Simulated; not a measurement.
# TiBr (model structure) sheet: optical absorption, part 2 of 2

A sheet has no bulk dielectric constant, so the results for TiBr (model structure) are given per area. The cell was made here by substitution or stacking, whether or not such a phase is known.

DFT, PBE, plane-wave PAW, default files, scalar-relativistic, independent-particle optical response without local fields.

So far: The starting structure; Relaxation.

## 3. Ground state and bands

The self-consistent density comes first; it also tells whether there is a gap, which decides the occupations and the need for a Drude term.

This step: DFT, PBE, plane-wave PAW, default files, scalar-relativistic, ground state.

The cell differs from the one that the last finished run ended in (c 35.444 → 20.610 Å).

Input file input.yaml:

```yaml
crystal:
  lattice:
    - [5.8015727569, -0.0104449316, 0.0]
    - [-2.8971809034, 1.6796499046, 0.0]
    - [0.0, 0.0, 20.61]
  atoms:
    - { symbol: Br, position: [0.3328467138, -0.0014598561, 0.6359941202] }
    - { symbol: Br, position: [0.3327411912, 0.9982235761, 0.3640058798] }
    - { symbol: Ti, position: [-0.0005220075, -0.0015660201, 0.5506887228] }
    - { symbol: Ti, position: [0.6661099125, 0.9983297401, 0.4493112772] }
kpoints:
  mp_grid: { grid: [16, 16, 1] }
  band_path:
    path:
      - [0.0, 0.0, 0.0]
      - [-1.00020383, 0.33340128, 0.0]
      - [0.00020383, -0.33340128, 0.0]
      - [0.5, -0.5, 0.0]
      - [0.0, 0.0, 0.0]
    npoints: 15
scf:
  occupations: { method: fermi_dirac, width: 0.05 }
  n_extra_bands: 8
hamiltonian:
  xc: pbe
  pseudopotentials: { kind: paw }
output:
  forces: true
  stress: true
  populations: true
  write_bands: true
  write_density: true
  write_potential: true
  elf: true
  volumetric_format: npy
```

Command:

```sh
dft run input.yaml --threads 4 --pin off --max-ram 8192MiB --backend cpu --events-out ev --progress --plain --runs-dir out
```

Numbers of over 12 decimals in the logs are rounded to 6 here.

What it wrote:

```text
[...]
Crystal: 4 atoms, lattice volume = 200.213 Å³
Basis set: ecut = 420 eV, 3993 PW (Γ), exchange–correlation on 80×48×288 points (8 copies of the dense FFT grid, shifted against one another)
Bands: 27, of which v1, the nominal top of the filled ones, is band 19 counted from 1 (18 counted from 0)
Symmetry: 4 space group operations
[...]
k-points: 73 of 256
[...]
SCF iter   1: F=—  HF=-10569.056211 eV  |F-HF|=—  |Δ(HF+E_count)|=         —  Δρ=2.95e-3  dr2=1.39e-2  ethr=1.77e-3  ⟨swp⟩=9.3  Hψ=11295  notcnv=0
[...]
SCF iter   7: F=-10569.058463 eV  HF=-10569.058463 eV  |F-HF|=7.10e-8  |Δ(HF+E_count)|=   2.72e-7  Δρ=3.88e-6  dr2=1.86e-8  ethr=2.63e-10  ⟨swp⟩=15.3  Hψ=16469  notcnv=0
SCF 1 converged in 7 iterations: F = -10569.058463 eV  dr2 = 1.86e-8
[...]
NSCF: frozen V_eff on 61 k-points
WARN: The input density's exchange-correlation potential varies sharply where the density is thin. Do not read a vacuum level from v_tot or v_xc, or from such a field of the output density. On a cell that repeats whose density bears no net charge and no dipole along the vacuum's axis use v_es (v_loc + v_h of the components); under efield.dipole_correction with no amplitude use v_es + v_field, which holds any external [...]
SCF converged after 7 iterations
Free energy (F): -10569.058463 eV
[...]
Internal energy: -10569.049856 eV  (E = F + TS)
E sigma→0 (E₀):  -10569.054159 eV
Entropy (-TS):   -0.008607 eV (-2.152 meV/atom)
Fermi energy:    1.963775 eV
[...]
--- Forces (eV/Å), atoms counted from 1 ---
  atom   1  Br    -0.00008788     0.00015292     0.00201857
  atom   2  Br     0.00008788    -0.00015292    -0.00201857
  atom   3  Ti     0.00006166    -0.00010728    -0.00490023
  atom   4  Ti    -0.00006166     0.00010728     0.00490023
  max |Σ_I F_I| component: 0.00e0 eV/Å
--- Stress (GPa, compression-positive) ---
       -0.000909      -0.004970      -0.000291
       -0.004970       0.004883       0.000506
       -0.000291       0.000506       0.000888
  P = ⅓ Tr σ = 0.0016 GPa (0.016 kbar)
--- Band table (eV; the first three rows and the last of 73) ---
  k-point 0: bands = [... 15 lower, -0.8177, -0.1956, 0.7339, 2.0670, 2.0699, 2.6059, 2.6074, 2.6956, ... 4 higher]
  k-point 1: bands = [... 15 lower, -0.9553, -0.0344, 0.7517, 1.8382, 2.0359, 2.6423, 2.6812, 2.7817, ... 4 higher]
  k-point 2: bands = [... 15 lower, -1.3853, 0.1173, 0.7509, 1.4533, 2.2016, 2.6247, 2.8034, 2.8990, ... 4 higher]
  k-point 72: bands = [... 15 lower, -1.7817, 0.3134, 0.8236, 0.9220, 2.2676, 2.5419, 3.6989, 3.8430, ... 4 higher]
--- Löwdin populations: 4 sites ---
  site symbol       q [e]
     0     Br      7.1669
     1     Br      7.1669
     2     Ti     11.6483
     3     Ti     11.6483
  spilling = 0.009725 (of n_electrons = 38.000000)
```

The job ended after 4.4 s (4 threads of Intel Xeon 6975P-C (Granite Rapids), shared host; peak memory 0.92 GiB).

This run has no spin polarisation, although Ti can carry a moment.

Numbers from this step:

| Property | Result |
| --- | --- |
| free energy | -10569.0585 eV |
| Fermi energy | 1.964 eV |
| electrons | 38 |
| symmetry operations | 4 |
| gap on the path | 0 eV |

There are states at the Fermi level within the smearing, so the occupations stay smeared and the carriers get a Drude term.

The electronic bands at the labelled points (eV, zero at the Fermi level; # counts the bands kept):

| point | #6 | #7 | #8 | #9 | #10 | #11 | #12 | #13 |
| --- | --- | --- | --- | --- | --- | --- | --- | --- |
| Γ | -2.78 | -2.16 | -1.23 | 0.10 | 0.11 | 0.64 | 0.64 | 0.73 |
| 0.47 of the way | -3.66 | -1.78 | -1.21 | -0.69 | 0.40 | 0.68 | 0.91 | 0.99 |
| X | -4.75 | -1.48 | -0.96 | -0.96 | 0.95 | 0.95 | 1.48 | 1.63 |
| 0.47 of the way | -3.76 | -1.65 | -1.14 | -1.04 | 0.32 | 0.58 | 1.73 | 1.87 |
| A1 | -4.75 | -1.48 | -0.96 | -0.96 | 0.95 | 0.95 | 1.48 | 1.63 |
| 0.53 of the way | -4.59 | -1.55 | -1.08 | -0.99 | 0.61 | 0.71 | 1.62 | 1.63 |
| Y | -3.75 | -1.65 | -1.14 | -1.04 | 0.30 | 0.58 | 1.74 | 1.88 |
| 0.47 of the way | -3.34 | -1.83 | -1.24 | -0.66 | 0.29 | 0.53 | 1.06 | 1.11 |
| Γ | -2.78 | -2.16 | -1.23 | 0.10 | 0.11 | 0.64 | 0.64 | 0.73 |

Valence density in the ca plane at fractional y = 0.998, with atoms of Br and Ti within 0.2 Å of it. It is the smooth field of the valence electrons, not physical close to the nuclei.

Ten steps, logarithmic in the rise over the least value, from '0' (0.00 × 1e0 e/Å³) to '9' (9.44 × 1e0 e/Å³), each cell a mean:
```
00000000000000000001111112224899731110000000
00000000000000000001111122223576421110000000
00000000000000000011112244322232211111000000
00000000000000000001113688632221111110000000
00000000000000000001114799852221111100000000
00000000000000000001123799842221111110000000
00000000000000000112333467532221122221100000
00000000000000001234443322222211234443200000
00000000000000001355554321111112345555310000
00000000000000002454255321111112354245410000
00000000000000001354455321111112355455310000
00000000000000001245554221111122345554210000
00000000000000000123332212222344333432100000
00000000000000000011111112223688632211000000
00000000000000000000111112225899731110000000
```
Atoms in or near the plane, at fractional coordinates: Br at (0.64, 0.33), Br at (0.36, 0.33), Ti at (0.55, 0.00), Ti at (0.45, 0.67).

ELF in the ca plane at fractional y = 0.998, with atoms of Br and Ti within 0.2 Å of it. It is the smooth field of the valence electrons, not physical close to the nuclei.

Ten even steps from '0' (0.00) to '9' (0.89), each cell a mean:
```
00000000000000000000001258843644610000000000
00000000000000000000010123531365201100000000
00000000000000000000110133222221001100000000
00000000000000000000111466524763110000000000
00000000000000000000002621634896200000000000
00000000000000000001112654634885211100000000
00000000000000001356752366315763235665310000
00000000000000125899997211136642479999852100
00000000000000257996489621356422697469974200
00000000000001258981038732466423782018985210
00000000000000258992048632466422784039985200
00000000000000147999898523564201489899974100
00000000000000013688886325752132158998631000
00000000000000000123322248842566413432100000
00000000000000000000001269843612620000000000
```
Atoms in or near the plane, at fractional coordinates: Br at (0.64, 0.33), Br at (0.36, 0.33), Ti at (0.55, 0.00), Ti at (0.45, 0.67).

## 4. Spectrum

With the density converged, the vertical transitions are summed over the zone.

This step: DFT, PBE, plane-wave PAW, default files, scalar-relativistic, independent-particle optical response without local fields.

input.yaml, the sections that differ from step 3:

```yaml
kpoints:
  mp_grid: { grid: [21, 21, 1] }
scf:
  occupations: { method: fermi_dirac, width: 0.05 }
output:
  optics:
    e_range: [0, 15]
    de: 0.05
    sigma: 0.15
    drude_damping: 0.05
    nscf_kmesh: { grid: [36, 36, 1] }
    bands: { spectra_wanted_up_to: 15 }
# crystal, hamiltonian: as in step 3
```

What it wrote:

```text
[...]
Crystal: 4 atoms, lattice volume = 200.213 Å³
Basis set: ecut = 420 eV, 3993 PW (Γ)
Bands: 23, of which v1, the nominal top of the filled ones, is band 19 counted from 1 (18 counted from 0)
Symmetry: 4 space group operations
[...]
k-points: 121 of 441
[...]
SCF iter   1: F=—  HF=-10569.058187 eV  |F-HF|=—  |Δ(HF+E_count)|=         —  Δρ=2.97e-3  dr2=1.45e-2  ethr=1.77e-3  ⟨swp⟩=6.9  Hψ=14197  notcnv=0
[...]
SCF iter  10: F=-10569.058528 eV  HF=-10569.058528 eV  |F-HF|=1.09e-11  |Δ(HF+E_count)|=  1.13e-10  Δρ=6.14e-8  dr2=7.29e-12  ethr=1.00e-12  ⟨swp⟩=2.9  Hψ=10444  notcnv=0
SCF 1 converged in 10 iterations: F = -10569.058528 eV  dr2 = 7.29e-12
[...]
WARN: output.optics: on 8 of the rows wanted, those up to 15.000 eV, the energy-loss function is not bounded in the bands left out, and is left empty along some axis. In full: what the bands over the 80 summed would add to eps1, eps2 and the energy-loss function is held between a lower and an upper bound (7 Lanczos steps). eps1, eps2 and their loss function (loss_summed_bands) are given on every row as the summed ban [...]
SCF converged after 10 iterations
Free energy (F): -10569.058528 eV
[...]
Internal energy: -10569.049948 eV  (E = F + TS)
E sigma→0 (E₀):  -10569.054238 eV
Entropy (-TS):   -0.008580 eV (-2.145 meV/atom)
Fermi energy:    1.963354 eV
[...]
--- Band table (eV; the first three rows and the last of 121) ---
  k-point 0: bands = [... 15 lower, -0.8176, -0.1956, 0.7339, 2.0670, 2.0700, 2.6059, 2.6074, 2.6957]
  k-point 1: bands = [... 15 lower, -0.8965, -0.0775, 0.7469, 1.9206, 2.0383, 2.6203, 2.6669, 2.7608]
  k-point 2: bands = [... 15 lower, -1.1441, 0.0486, 0.7548, 1.6386, 2.0863, 2.6561, 2.7210, 2.8400]
  k-point 120: bands = [... 15 lower, -1.7770, 0.3134, 0.7992, 0.9437, 2.2703, 2.5389, 3.6842, 3.8446]
```

Elapsed: 2.1 min, on 4 threads; peak memory 5.1 GiB; 6.9 min of CPU time.

Numbers from this step:

| Item | Value |
| --- | --- |
| strongest absorbance peak | 10.61 eV |
| peak absorbance | 19.72 % |
| bands summed | 80 |
| spectra valid up to | 22.02 eV |
| program's estimate of the k-sum error in Im epsilon | 0.02 % |
| electrons in the f-sum | 27.57 |

The absorbance of the free sheet has structure finer than the step of the table below, so its rows give means over 0.5 eV, whole bins alone (the curve runs from 0.3 to 15 eV). Peaks (eV: height): E ∥ x 2.20: 18.2, 3.55: 11.4, 4.10: 18.8, 9.10: 18.2, 10.60: 19.7, 11.40: 17.6, 12.75: 15.6; E ∥ y 2.20: 18.2, 3.55: 11.4, 4.10: 18.8, 9.10: 18.2, 10.60: 19.7, 11.40: 17.6, 12.75: 15.6.

Table of absorbance of the free sheet by photon energy; means over each step:

| photon energy (eV) | E ∥ x (%) | E ∥ y (%) |
| --- | --- | --- |
| 1.0 | 4.03 | 4.03 |
| 1.5 | 5.83 | 5.83 |
| 2.0 | 14.9 | 14.9 |
| 2.5 | 10.2 | 10.2 |
| 3.0 | 10.4 | 10.4 |
| 3.5 | 10.3 | 10.3 |
| 4.0 | 14.9 | 14.9 |
| 4.5 | 10.5 | 10.5 |
| 5.0 | 9.03 | 9.03 |
| 5.5 | 8.83 | 8.83 |
| 6.0 | 7.20 | 7.20 |
| 6.5 | 8.34 | 8.33 |
| 7.0 | 8.26 | 8.26 |
| 7.5 | 7.58 | 7.58 |
| 8.0 | 8.11 | 8.11 |
| 8.5 | 11.4 | 11.4 |
| 9.0 | 16.6 | 16.6 |
| 9.5 | 14.6 | 14.6 |
| 10.0 | 17.5 | 17.5 |
| 10.5 | 19.1 | 19.1 |
| 11.0 | 15.6 | 15.7 |
| 11.5 | 15.9 | 15.9 |
| 12.0 | 12.5 | 12.5 |
| 12.5 | 14.2 | 14.2 |
| 13.0 | 14.5 | 14.5 |
| 13.5 | 12.1 | 12.1 |
| 14.0 | 9.93 | 9.93 |
| 14.5 | 8.52 | 8.52 |

The Im polarisability per area by photon energy; read off at these points:

| photon energy (eV) | E ∥ x (Å) | E ∥ y (Å) |
| --- | --- | --- |
| 0.500 | 12.4 | 12.4 |
| 0.750 | 9.20 | 9.20 |
| 1.000 | 6.40 | 6.40 |
| 1.250 | 5.66 | 5.66 |
| 1.500 | 5.18 | 5.18 |
| 1.750 | 11.4 | 11.4 |
| 2.000 | 12.7 | 12.7 |
| 2.200 | 16.1 | 16.1 |
| 2.250 | 14.9 | 15.0 |
| 2.500 | 5.63 | 5.63 |
| 2.750 | 5.61 | 5.60 |
| 2.950 | 6.75 | 6.74 |
| 3.000 | 6.69 | 6.69 |
| 3.250 | 5.04 | 5.04 |
| 3.500 | 5.72 | 5.72 |
| 3.750 | 4.21 | 4.22 |
| 4.000 | 7.97 | 7.98 |
| 4.100 | 8.98 | 8.97 |
| 4.250 | 6.94 | 6.93 |
| 4.500 | 3.66 | 3.65 |
| 4.750 | 3.40 | 3.39 |
| 5.000 | 3.23 | 3.23 |
| 5.250 | 2.62 | 2.62 |
| 5.500 | 3.05 | 3.05 |
| 5.750 | 2.32 | 2.32 |
| 6.000 | 1.99 | 1.99 |
| 6.250 | 1.96 | 1.96 |
| 6.500 | 2.19 | 2.19 |
| 6.750 | 2.50 | 2.50 |
| 7.000 | 2.08 | 2.08 |
| 7.250 | 1.53 | 1.53 |
| 7.500 | 1.87 | 1.87 |
| 7.750 | 1.53 | 1.53 |
| 8.000 | 1.64 | 1.64 |
| 8.250 | 2.17 | 2.17 |
| 8.500 | 2.32 | 2.32 |
| 8.750 | 2.88 | 2.89 |
| 9.000 | 3.64 | 3.64 |
| 9.100 | 3.88 | 3.88 |
| 9.250 | 3.45 | 3.44 |
| 9.500 | 2.77 | 2.77 |
| 9.750 | 2.65 | 2.66 |
| 10.000 | 3.52 | 3.52 |
| 10.250 | 3.69 | 3.69 |
| 10.500 | 3.59 | 3.59 |
| 10.750 | 3.36 | 3.36 |
| 11.000 | 2.47 | 2.47 |
| 11.250 | 2.75 | 2.75 |
| 11.500 | 2.74 | 2.74 |
| 11.750 | 2.03 | 2.03 |
| 12.000 | 1.79 | 1.79 |
| 12.250 | 1.99 | 1.99 |
| 12.500 | 2.05 | 2.05 |
| 12.750 | 2.31 | 2.31 |
| 13.000 | 2.05 | 2.05 |
| 13.250 | 1.88 | 1.88 |
| 13.500 | 1.57 | 1.57 |
| 13.750 | 1.45 | 1.45 |
| 14.000 | 1.22 | 1.22 |
| 14.250 | 1.12 | 1.12 |
| 14.500 | 0.992 | 0.992 |
| 14.750 | 0.977 | 0.978 |
| 15.000 | 0.850 | 0.851 |

Re polarisability per area against photon energy:

| photon energy (eV) | E ∥ x (Å) | E ∥ y (Å) |
| --- | --- | --- |
| 0.5 | 9.09 | 9.06 |
| 1.0 | 6.73 | 6.72 |
| 1.5 | 9.64 | 9.63 |
| 2.0 | 6.25 | 6.25 |
| 2.5 | -1.50 | -1.51 |
| 3.0 | 0.826 | 0.833 |
| 3.5 | 1.15 | 1.16 |
| 4.0 | 2.42 | 2.40 |
| 4.5 | -1.96 | -1.96 |
| 5.0 | -1.06 | -1.06 |
| 5.5 | -0.430 | -0.429 |
| 6.0 | -0.218 | -0.218 |
| 6.5 | 0.365 | 0.365 |
| 7.0 | -0.357 | -0.356 |
| 7.5 | 0.214 | 0.214 |
| 8.0 | 1.09 | 1.09 |
| 8.5 | 1.27 | 1.27 |
| 9.0 | 1.06 | 1.06 |
| 9.5 | -0.0243 | -0.0222 |
| 10.0 | 0.526 | 0.525 |
| 10.5 | -0.537 | -0.537 |
| 11.0 | -1.32 | -1.32 |
| 11.5 | -1.61 | -1.61 |
| 12.0 | -1.12 | -1.12 |
| 12.5 | -0.915 | -0.916 |
| 13.0 | -1.53 | -1.53 |
| 13.5 | -1.65 | -1.65 |
| 14.0 | -1.61 | -1.61 |
| 14.5 | -1.46 | -1.46 |
| 15.0 | -1.39 | -1.39 |

## 5. Summary of results

| Quantity | Value |
| --- | --- |
| gap on the path | 0 eV |
| strongest absorbance peak | 10.6 eV |
| peak absorbance | 19.7 % |

**Reading.** At this level (PBE, independent particles) the TiBr sheet is metallic or nearly so and absorbs 17.5 % of green light at normal incidence (E ∥ x). In the base run the highest peak of the absorbance, the carriers’ rise at the lowest energies apart, is 19.7 % of normally incident light, at 10.61 eV (E ∥ x, up to 15 eV). The carriers' damping of 0.05 eV is typed, not computed; it shapes the response at the lowest energies. The run has no spin polarisation; magnetic order or correlation, untested here, could change the spectrum. In the base run the cell is 20.6 Å high, and the in-plane polarisability is (ε − 1) times that height over 4π; a run in another cell uses its own height. Bands touch or overlap by little at this level, so the carriers are few and their weight hangs on smearing, mesh and functional. The Fermi-Dirac width of 0.05 eV acts as an electron temperature of 580 K in the carriers' term. Besides steps told in other documents, this task had 1 step that ran out of time; those not told in a step above aren't shown.

[Logs are printed without paths, hosts, clocks, repeated set-up lines and the standing remarks that a program may print on its own settings, such as how far it seeks lower states.]

[Hosts, paths, dates, database ids (printed as entryN), source tags and the programs' standing remarks are cut or masked in the printed files.]
